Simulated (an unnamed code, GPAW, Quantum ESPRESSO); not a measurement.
# Angle-resolved view of monolayer T-VS2, part 8 of 8

Wanted: the bands by layer, the work function or ionisation potential, and valence spectra of monolayer T-VS2.

unnamed code, Quantum ESPRESSO 7.5 and GPAW 26.7.0; DFT, PBEsol, plane-wave PAW, default files, scalar-relativistic (the session's first sound run).

So far, work function, upper face (eV): step 3 (relaxing the atoms, PBEsol) 5.62; step 4 (layer-resolved bands, DOS and potential, PBEsol) 5.62; step 6 (Quantum ESPRESSO: planar potential) 5.61.

## Step 9: The same cell in GPAW (continued)

Level of this step: DFT, PBEsol, PAW datasets of GPAW, plane waves, scalar-relativistic (GPAW).

Peaks of A(k,E) at the labelled points: for each region the eleven nearest the zero at most, each over 6 % of that point's highest, and the highest may be left out; weight and spread sum the levels within three half widths or 0.3 eV, so near peaks share levels. Peaks of the spectral function, the first 40 of 87 rows:

```
point  weight on  E (eV)  A (1/eV)  weight near the peak  rms spread of levels (eV)
    K      total    -4.8     16.61                     6                      0.083
    K      total   -4.72     19.38                     6                      0.083
    K      total   -3.18     12.55                     2                       0.01
    K      total   -2.82     15.42                     4                      0.052
    K      total   -2.72      15.2                     4                      0.052
    K      total    0.28     6.644                     1                          0
    K      total    0.68     13.14                     3                      0.097
    K      total     0.9     7.234                     3                      0.097
    K      total    1.22     12.77                     2                          0
    K      total    2.58     13.15                     4                       0.13
    K      total    2.84     13.17                     4                       0.13
    K        top    -4.8     4.577                 1.736                      0.084
    K        top   -4.72     5.531                 1.736                      0.084
    K        top   -3.18     4.754                 0.764                       0.01
    K        top   -2.82     4.536                 1.173                      0.052
    K        top   -2.72     4.478                 1.173                      0.052
    K        top    0.28     0.397                 0.055                          0
    K        top    0.68     2.202                 0.399                      0.072
    K        top    0.88     0.527                 0.399                      0.072
    K        top    1.22     2.036                 0.321                          0
    K        top    2.58     3.338                 1.008                       0.13
    K        top    2.84     3.284                 1.008                       0.13
    K     middle    -4.8      3.64                 1.137                      0.076
    K     middle   -4.72     3.856                 1.137                      0.076
    K     middle   -3.18     0.738                   0.1                       0.01
    K     middle   -2.82     4.531                 1.183                      0.052
    K     middle   -2.72     4.425                 1.183                      0.052
    K     middle    0.28     4.367                 0.663                          0
    K     middle    0.68     6.947                 1.708                      0.101
    K     middle     0.9     4.637                 1.708                      0.101
    K     middle    1.22     6.974                 1.091                          0
    K     middle    2.58      4.35                 1.343                       0.13
    K     middle    2.84     4.501                 1.343                       0.13
    Γ      total   -5.28     7.288                     2                      0.059
    Γ      total   -5.16     7.376                     2                      0.059
    Γ      total   -3.12     13.65                     4                      0.086
    Γ      total   -2.96     13.68                     4                      0.086
    Γ      total   -1.78     12.73                     2                      0.003
    Γ      total   -0.54     12.63                     2                          0
    Γ      total    0.08     21.69                     7                       0.06
```

From the Fermi level. The planar mean, electrostatic potential by z:

```
z (Å)  planar mean, electrostatic potential (eV)
  0.0                                       5.62
  0.5                                       5.62
  1.0                                       5.62
  1.5                                       5.62
  2.0                                       5.62
  2.5                                       5.62
  3.0                                       5.62
  3.5                                       5.62
  4.0                                       5.62
  4.5                                       5.62
  5.0                                       5.60
  5.5                                       5.54
  6.0                                       5.22
  6.5                                       3.63
  7.0                                      -3.52
  7.5                                      -17.5
  8.0                                      -7.54
  8.5                                      -8.61
  9.0                                      -13.7
  9.5                                      -6.56
 10.0                                      -10.8
 10.5                                      -14.8
 11.0                                     -0.246
 11.5                                       4.40
 12.0                                       5.38
 12.5                                       5.57
 13.0                                       5.61
 13.5                                       5.62
 14.0                                       5.62
 14.5                                       5.62
 15.0                                       5.62
 15.5                                       5.62
 16.0                                       5.62
 16.5                                       5.62
 17.0                                       5.62
 17.5                                       5.62
```

The DOS has structure finer than the step of the table below, so its rows give means over 1 eV, whole bins alone (the curve runs from -15.5 to 5.8 eV). Peaks (eV: height): -12.2: 5.14, -4.7: 4.83, -3.1: 5.25, -2.0: 2.79, -1.5: 2.65, 0.7: 4.47, 3.2: 3.75.

Table of DOS by E, zero at the Fermi level; means over each step:

```
E (eV)  DOS (states/eV/cell)
   -15                1.5e-4
   -14                 0.436
   -13                  1.43
   -12                  2.13
   -11                     0
   -10                     0
    -9                     0
    -8                     0
    -7                     0
    -6                 0.367
    -5                  2.48
    -4                  1.97
    -3                  3.73
    -2                  2.31
    -1                  1.30
     0                  1.90
     1                  3.64
     2                  1.10
     3                  2.91
     4                 0.302
     5                 0.179
```

Levels are drawn here with a half width of 0.05 eV, so heights of A(k,E) don't compare between steps with other widths.

## Step 10: Cross-check between programs

Same cell, functional and SCF mesh; potentials, basis and cutoffs are each program's own. Levels count from each run's own zero.

```
                      quantity  unnamed    QE   GPAW
work function, upper face (eV)    5.62   5.61   5.62
               level at K (eV)    0.30   0.29   0.28
               level at K (eV)    0.71   0.71   0.69
               level at K (eV)    0.71   0.71   0.69
               level at K (eV)    0.87   0.88   0.89
               level at Γ (eV)    0.05   0.06   0.07
               level at Γ (eV)    0.05   0.06   0.07
               level at Γ (eV)    0.13   0.12   0.10
               level at Γ (eV)    0.18   0.17   0.17
               level at M (eV)   -0.82  -0.83  -0.84
               level at M (eV)   -0.38  -0.38  -0.36
               level at M (eV)    0.46   0.45   0.43
               level at M (eV)    0.98   0.96   0.95
```

## Step 11: Results

```json
{
  "work function": "5.62 eV"
}
```

What this shows: The Fermi level of monolayer T-VS2 lies 5.62 eV below the vacuum. At 21.2 eV the valence spectrum has its highest listed peaks within 10.8 eV at 0.2 eV (V 3d), 2.0 eV (S 3p), 3.1 eV (S 3p) and 4.7 eV (S 3p). At 1486.7 eV the valence spectrum has its highest listed peaks within 13 eV at 2.0 eV (S 3p), 3.1 eV (S 3p), 4.7 eV (S 3p) and 12.4 eV (S 3s). The shell named is the one with most of the intensity, cross sections included, not always the one with most states there. In the main run, from 1486.7 eV towards hard X-rays the S 3s share grows by 28 points, as its cross section falls more slowly with photon energy than those of the shells it gains on. The plane-wave programs agree on the work function, upper face to 0.01 eV. Over the 12 levels in this table, those of QE differ from the unnamed code's by 0.009 eV on average and 0.013 eV at most, matching each to the nearest level within 0.3 eV. Over the 12 levels in this table, those of GPAW differ from the unnamed code's by 0.022 eV on average and 0.031 eV at most, matching each to the nearest level within 0.3 eV. The state is magnetic, reached from one typed start. The structure comes from a computed Materials Project entry, not from a measurement. The in-plane lattice is the parent's, not this functional's own. Small or evenly spaced maxima in the DOS and spectra can be ripples of the k-mesh.

Measured cost of this study's runs, whether or not they are used above (VS2, 3 atoms), on shared hosts:

| program | run | level | k-mesh | cutoff | hardware | wall time |
| --- | --- | --- | --- | --- | --- | --- |
| unnamed code | SCF, states at listed k-points, fields at the nuclei and DOS | PBEsol, spin-polarised | 12×12×1 | 420 eV | 4 threads of AMD EPYC 9R14 (Zen 4) | 8.2 s |

Each time is that of one step. Some steps read the files of earlier runs, which need not all be listed here.

[Logs are printed without paths, hosts, clocks, repeated set-up lines and the standing remarks that a program may print on its own settings, such as how far it seeks lower states.]

[Hosts, paths, dates, database ids (printed as entryN), source tags and the programs' standing remarks are cut or masked in the printed files.]

[Maps of the electrostatic potential energy from the unnamed code leave out the sawtooth potential of an applied field or a dipole correction, so their vacuum need not be flat; work functions include it.]
